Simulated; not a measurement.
# Cost against accuracy in the optics of WS2 (model structure)

How far do the settings move the optical read-outs of WS2 (model structure)? The structure is a model built here, which may or may not match a known phase.

Main program and level: unnamed code; DFT, PBE, plane-wave PAW, default files, scalar-relativistic, independent-particle optical response without local fields.

## (1) The structure

The cell holds 3 atoms: 1 W and 2 S. Cell: a = 3.232 Å, b = 3.232 Å, c = 30.184 Å, α = 90.0°, β = 90.0°, γ = 120.0°. All Mo replaced by W in a single layer of MoS2. Vacuum lies along c. The height across the vacuum is the one that the program set for its solve, not the one typed.

## (2) Relaxation

The structure was built or cut out here, so it is relaxed before any spectrum is computed.

This step: DFT, PBE, plane-wave PAW, default files, scalar-relativistic, relaxation.

File input.yaml:

```yaml
crystal:
  lattice:
    - [3.23168352, 0.0, 0.0]
    - [-1.61584176, 2.79872002, 0.0]
    - [0.0, 0.0, 19.130296]
  atoms:
    - { symbol: W, position: [0.0, 0.0, 0.5] }
    - { symbol: S, position: [0.66666667, 0.33333333, 0.41656653] }
    - { symbol: S, position: [0.66666667, 0.33333333, 0.58343347] }
  periodic: [true, true, false]
kpoints:
  mp_grid: { grid: [9, 9, 1] }
scf:
  occupations: { method: fermi_dirac, width: 0.05 }
hamiltonian:
  xc: pbe
  pseudopotentials: { kind: paw }
output:
  forces: true
  stress: true
relax:
  f_tol: 0.02
  max_steps: 50
  cell: {}
```

Launch:

```sh
dft run input.yaml --threads 4 --pin off --max-ram 8192MiB --backend cpu --events-out ev --progress --plain --runs-dir out
```

Numbers of over 12 decimals in the logs are rounded to 6 here.

The program printed:

```text
[...]
F+E_penalty+E_count = -12191.43681485 eV   max|allowed force component| = 2.111e-4 eV/Å   (the final SCF, on the basis selected at the relaxed cell)
  cell:  # Å, volume = 265.5690 Å³
    - [3.187366, 0.0, 0.0]
    - [-1.593683, 2.760339, 0.0]
    - [0.0, 0.0, 30.184428]
  atoms:
    - { symbol: W, position: [-2.0559685794388204e-17, 3.7007434429898756e-17, 0.316890] }
    - { symbol: S, position: [0.666667, 0.333333, 0.264837] }
    - { symbol: S, position: [0.666667, 0.333333, 0.368943] }
[key lines of the parts left out:]
SCF converged after 6 iterations
Free energy (F): -12191.436815 eV
Fermi energy:    -4.807111 eV
P = ½ c Tr σ = 0.0007 N/m
```

Elapsed: 8.1 s, on 4 threads of Arm Neoverse V2, shared host; peak memory 0.49 GiB; 28 s of CPU time.

With the open boundary the program solves in a cell lengthened to 30.2 Å along the normal; volumes below are of that cell.

Step by step:

```
step  energy less that of the first step (eV)  largest force component (eV/Å)  volume (Å³)
   1                                   0.0000                          0.7353       273.01
   2                                  -0.0398                          0.4198       265.46
   3                                  -0.0478                          0.0745       264.43
   4                                  -0.0485                          0.0038       265.73
   5                                  -0.0485                          0.0001       265.57
  6*                                  -0.0483                          0.0002       265.57
```

Relaxation steps marked * repeat the geometry before them on a plane-wave basis chosen anew for their cell, so energy and pressure can jump there.

The run keeps the 12 symmetry operations that it works with, so distortions that break them were not tested.

```
cell as run  before  after  change
      a (Å)   3.232  3.187  -1.4 %
      b (Å)   3.232  3.187  -1.4 %
```

The atoms that moved most (Å, along periodic axes as changes of fractional coordinates times the final cell, across vacuum about the mean position):

| atom | dx | dy | dz | length |
| --- | --- | --- | --- | --- |
| S2 | 0.000 | 0.000 | 0.025 | 0.025 |
| S3 | 0.000 | 0.000 | -0.025 | 0.025 |

Final coordinates:

```cif
data_structure
_symmetry_space_group_name_H-M 'P 1'
_symmetry_Int_Tables_number 1
_cell_length_a 3.1874
_cell_length_b 3.1874
_cell_length_c 30.1844
_cell_angle_alpha 90.000
_cell_angle_beta 90.000
_cell_angle_gamma 120.000
_cell_volume 265.57
loop_
_atom_site_label
_atom_site_type_symbol
_atom_site_fract_x
_atom_site_fract_y
_atom_site_fract_z
_atom_site_occupancy
W1 W 0.00000 0.00000 0.31689 1
S2 S 0.66667 0.33333 0.26484 1
S3 S 0.66667 0.33333 0.36894 1
```

The relaxation ends with a largest force component of 2.1e-4 eV/Å.

## (3) Spectrum

The spectrum is a sum over vertical transitions between filled and empty bands at the fixed density, so many empty bands are needed.

This step: DFT, PBE, plane-wave PAW, default files, scalar-relativistic, independent-particle optical response without local fields.

File input.yaml:

```yaml
crystal:
  lattice:
    - [3.1873655038, 0.0, 0.0]
    - [-1.5936827519, 2.7603394975, 0.0]
    - [0.0, 0.0, 18.14]
  atoms:
    - { symbol: W, position: [0.0, 0.0, 0.5] }
    - { symbol: S, position: [0.6666666667, 0.3333333333, 0.413384777] }
    - { symbol: S, position: [0.6666666667, 0.3333333333, 0.586615223] }
kpoints:
  mp_grid: { grid: [10, 10, 1] }
scf:
  occupations: { method: fixed }
hamiltonian:
  xc: pbe
  pseudopotentials: { kind: paw }
output:
  optics:
    e_range: [0, 20]
    de: 0.05
    sigma: 0.05
    nscf_kmesh: { grid: [18, 18, 1] }
    bands: { spectra_wanted_up_to: 20 }
```

The program printed:

```text
[...]
Crystal: 3 atoms, lattice volume = 159.600 Å³
Basis set: ecut = 420 eV, 3145 PW (Γ)
Bands: 17, of which v1, the nominal top of the filled ones, is band 13 counted from 1 (12 counted from 0)
[...]
k-points: 14 of 100 (time reversal used)
[...]
SCF 1 converged in 9 iterations: F = -12191.437263 eV  dr2 = 8.42e-12
[...]
SCF converged after 9 iterations
Free energy (F): -12191.437263 eV
[...]
Fermi energy:    -0.148027 eV
[...]
(head of the table of spectra)
# eps_inf(xx yy zz) = 5.564775 5.564775 3.376093
# eps_inf_bands = all
# eps_inf_summed_bands(xx yy zz) = 5.552937 5.552937 3.365491
# eps_inf_completed(xx yy zz) = 5.564775 5.564775 3.376093
# k_sum = mesh_cells
# eps2_relative_error = 0.0012
# eps_inf_relative_error = 0.0038
# f_sum_n_eff(xx yy zz) = 21.856896 21.856896 22.050761 of n_electrons = 26.000000
# f_sum_n_eff_momentum_only(xx yy zz) = 22.700747 22.700747 22.825035
# n_bands = 67
# n_bands_set_by = photon_energy
# valid_up_to_ev = 26.984522
# evaluated_top_ev = 103.650000
# all_electron_strengths = true
# band_completion = completed
# lanczos_steps = 7
# wanted_up_to_ev = 20.000000
# change_inside_cells = 0.0010 (estimated)
```

Run time: 28 s. Hardware: 4 threads; peak memory 0.99 GiB; 1.8 min of CPU time.

This step gave:

- static polarisability along x: 6.589 Å
- onset (0.5 % absorbance, or the direct gap if higher): 1.810 eV
- strongest absorbance peak: 3.040 eV
- peak absorbance: 27.84 %
- least direct gap on the mesh: 1.810 eV
- bands summed: 67
- spectra valid up to: 26.98 eV
- program's estimate of the k-sum error in Im epsilon: 0.12 %
- electrons in the f-sum: 21.86

The absorbance of the free sheet, E ∥ x or y has structure finer than the step of the table below, so its rows give means over 0.5 eV, whole bins alone (the curve runs from 0 to 20 eV). Peaks (eV: height): 3.05: 27.7, 4.10: 20.6, 4.50: 19.1, 5.70: 19.7, 6.60: 20.2, 7.35: 19.1, 11.35: 17.0.

The absorbance of the free sheet, E ∥ x or y by photon energy; means over each step:

```
photon energy (eV)  absorbance of the free sheet, E ∥ x or y (%)
               1.0                                             0
               1.5                                        0.0105
               2.0                                          3.73
               2.5                                          7.00
               3.0                                          20.6
               3.5                                          12.5
               4.0                                          14.5
               4.5                                          16.7
               5.0                                          16.2
               5.5                                          15.8
               6.0                                          14.7
               6.5                                          15.7
               7.0                                          14.3
               7.5                                          12.2
               8.0                                          9.64
               8.5                                          11.6
               9.0                                          8.70
               9.5                                          10.6
              10.0                                          12.7
              10.5                                          11.7
              11.0                                          13.6
              11.5                                          12.9
              12.0                                          11.5
              12.5                                          10.8
              13.0                                          11.0
              13.5                                          8.32
              14.0                                          8.94
              14.5                                          6.92
              15.0                                          6.88
              15.5                                          5.81
              16.0                                          6.62
              16.5                                          4.62
              17.0                                          3.82
              17.5                                          3.82
              18.0                                          3.36
              18.5                                          2.59
              19.0                                          2.06
              19.5                                          1.66
```

## (4) Sum at the mesh points, 17×17×1

Without k·p interpolation the sum runs over the mesh points alone, as most programs do it; it is cheaper and noisier.

Changes to input.yaml since step 3:

```diff
@@ -21,3 +21,4 @@
     sigma: 0.05
-    nscf_kmesh: { grid: [18, 18, 1] }
+    nscf_kmesh: { grid: [17, 17, 1] }
+    kdotp_interpolation: "off"
     bands: { spectra_wanted_up_to: 20 }
```

The program printed:

```text
[...]
Crystal: 3 atoms, lattice volume = 159.600 Å³
Basis set: ecut = 420 eV, 3145 PW (Γ)
Bands: 17, of which v1, the nominal top of the filled ones, is band 13 counted from 1 (12 counted from 0)
[...]
k-points: 14 of 100 (time reversal used)
[...]
SCF 1 converged in 9 iterations: F = -12191.437263 eV  dr2 = 8.42e-12
[...]
SCF converged after 9 iterations
Free energy (F): -12191.437263 eV
[...]
Fermi energy:    -0.148027 eV
[...]
(head of the table of spectra)
# eps_inf(xx yy zz) = 5.565014 5.565014 3.376087
# eps_inf_bands = all
# eps_inf_summed_bands(xx yy zz) = 5.553208 5.553208 3.365471
# eps_inf_completed(xx yy zz) = 5.565014 5.565014 3.376087
# k_sum = mesh_points (output.optics.kdotp_interpolation: off)
# eps_inf_relative_error = 0.0025
# f_sum_n_eff(xx yy zz) = 21.860489 21.860489 22.050543 of n_electrons = 26.000000
# f_sum_n_eff_momentum_only(xx yy zz) = 22.704151 22.704151 22.823445
# n_bands = 67
# n_bands_set_by = photon_energy
# valid_up_to_ev = 27.065446
# evaluated_top_ev = 103.400000
# all_electron_strengths = true
# band_completion = completed
# lanczos_steps = 7
# wanted_up_to_ev = 20.000000
```

Run time: 16 s. Hardware: 4 threads; peak memory 0.6 GiB.

This step gave:

* static polarisability along x: 6.590 Å
* least direct gap on the mesh: 1.930 eV
* spectra valid up to: 27.07 eV

The sum runs over mesh points 0.13 Å⁻¹ apart with no interpolation, so peaks are partly noise of the mesh and static values carry its error.

The absorbance of the free sheet has structure finer than the step of the table below, so its rows give means over 1 eV, whole bins alone (the curve runs from 0 to 20 eV). Peaks (eV: height): base run 3.0: 27.7, 4.1: 20.6, 4.5: 19.1, 5.7: 19.7, 6.6: 20.2, 7.3: 19.1, 11.3: 17.0; sum at the mesh points, 17×17×1 2.9: 26.5, 3.0: 30.8, 3.5: 22.5, 4.2: 25.5, 4.7: 25.6, 4.8: 24.9, 6.1: 22.0.

The runs together. Absorbance of the free sheet against photon energy; means over each step:

```
photon energy (eV)  base run (%)  sum at the mesh points, 17×17×1 (%)
                 1             0                                    0
                 2          2.91                                 3.23
                 3          16.2                                 15.1
                 4          14.0                                 13.9
                 5          16.1                                 16.0
                 6          14.9                                 14.6
                 7          15.7                                 15.5
                 8          9.75                                 9.53
                 9          9.71                                 9.86
                10          12.2                                 12.2
                11          13.4                                 13.3
                12          11.3                                 11.2
                13          10.3                                 10.1
                14          8.17                                 8.21
                15          6.54                                 6.66
                16          5.98                                 5.98
                17          3.95                                 3.93
                18          3.28                                 3.36
                19          2.05                                 1.98
```

The static polarisability stays at 6.59 Å and the least direct gap goes from 1.81 to 1.93 eV, in 57 % of the base run's time.

## (5) Functional LDA

Another local or semilocal functional on the same cell shows how much of the result is the choice of functional.

This step: DFT, LDA, plane-wave PAW, default files, scalar-relativistic, independent-particle optical response without local fields.

Changes to input.yaml since step 4:

```diff
@@ -14,3 +14,3 @@
 hamiltonian:
-  xc: pbe
+  xc: lda
   pseudopotentials: { kind: paw }
@@ -21,4 +21,3 @@
     sigma: 0.05
-    nscf_kmesh: { grid: [17, 17, 1] }
-    kdotp_interpolation: "off"
+    nscf_kmesh: { grid: [18, 18, 1] }
     bands: { spectra_wanted_up_to: 20 }
```

The program printed:

```text
[...]
Crystal: 3 atoms, lattice volume = 159.600 Å³
Basis set: ecut = 420 eV, 3145 PW (Γ)
Bands: 17, of which v1, the nominal top of the filled ones, is band 13 counted from 1 (12 counted from 0)
[...]
k-points: 14 of 100 (time reversal used)
[...]
SCF 1 converged in 10 iterations: F = -11871.523255 eV  dr2 = 1.31e-13
[...]
SCF converged after 10 iterations
Free energy (F): -11871.523255 eV
[...]
Fermi energy:    -0.410167 eV
[...]
(head of the table of spectra)
# eps_inf(xx yy zz) = 5.678389 5.678389 3.417542
# eps_inf_bands = all
# eps_inf_summed_bands(xx yy zz) = 5.666210 5.666210 3.406568
# eps_inf_completed(xx yy zz) = 5.678389 5.678389 3.417542
# k_sum = mesh_cells
# eps2_relative_error = 0.0012
# eps_inf_relative_error = 0.0038
# f_sum_n_eff(xx yy zz) = 21.795690 21.795690 21.986541 of n_electrons = 26.000000
# f_sum_n_eff_momentum_only(xx yy zz) = 22.754819 22.754819 22.876951
# n_bands = 66
# n_bands_set_by = photon_energy
# valid_up_to_ev = 26.785632
# evaluated_top_ev = 102.850000
# all_electron_strengths = true
# band_completion = completed
# lanczos_steps = 7
# wanted_up_to_ev = 20.000000
# change_inside_cells = 0.0012 (estimated)
```

Run time: 31 s. Hardware: 4 threads; peak memory 0.99 GiB; 2 min of CPU time.

This step gave:

```
static polarisability along x                         : 6.753 Å
onset (0.5 % absorbance, or the direct gap if higher) : 1.791 eV
strongest absorbance peak                             : 3.046 eV
peak absorbance                                       : 29.06 %
least direct gap on the mesh                          : 1.791 eV
bands summed                                          : 66
spectra valid up to                                   : 26.79 eV
electrons in the f-sum                                : 21.80
```

The absorbance of the free sheet has structure finer than the step of the table below, so its rows give means over 1 eV, whole bins alone (the curve runs from 0 to 20 eV). Peaks (eV: height): base run 3.0: 27.7, 4.1: 20.6, 4.5: 19.1, 5.7: 19.7, 6.6: 20.2, 7.3: 19.1, 11.3: 17.0; functional LDA 3.0: 29.0, 4.0: 20.7, 4.5: 19.2, 5.5: 19.1, 6.5: 20.3, 7.3: 18.8, 11.2: 17.1.

The runs together. The absorbance of the free sheet by photon energy; means over each step:

```csv
photon energy (eV),base run (%),functional LDA (%)
1,0,0
2,2.91,2.98
3,16.2,16.5
4,14.0,15.0
5,16.1,16.3
6,14.9,15.2
7,15.7,15.2
8,9.75,9.74
9,9.71,10.1
10,12.2,12.0
11,13.4,13.3
12,11.3,10.7
13,10.3,9.98
14,8.17,7.88
15,6.54,6.38
16,5.98,5.90
17,3.95,3.75
18,3.28,3.19
19,2.05,2.01
```

The static polarisability goes from 6.59 to 6.75 Å, the least direct gap goes from 1.81 to 1.79 eV, the onset goes from 1.81 to 1.79 eV and the strongest peak goes from 3.04 to 3.05 eV, at about the same cost.

(Continued in part 2 of 2.)

[Logs are printed without paths, hosts, clocks, repeated set-up lines and the standing remarks that a program may print on its own settings, such as how far it seeks lower states.]

[Hosts, paths, dates, database ids (printed as entryN), source tags and the programs' standing remarks are cut or masked in the printed files.]
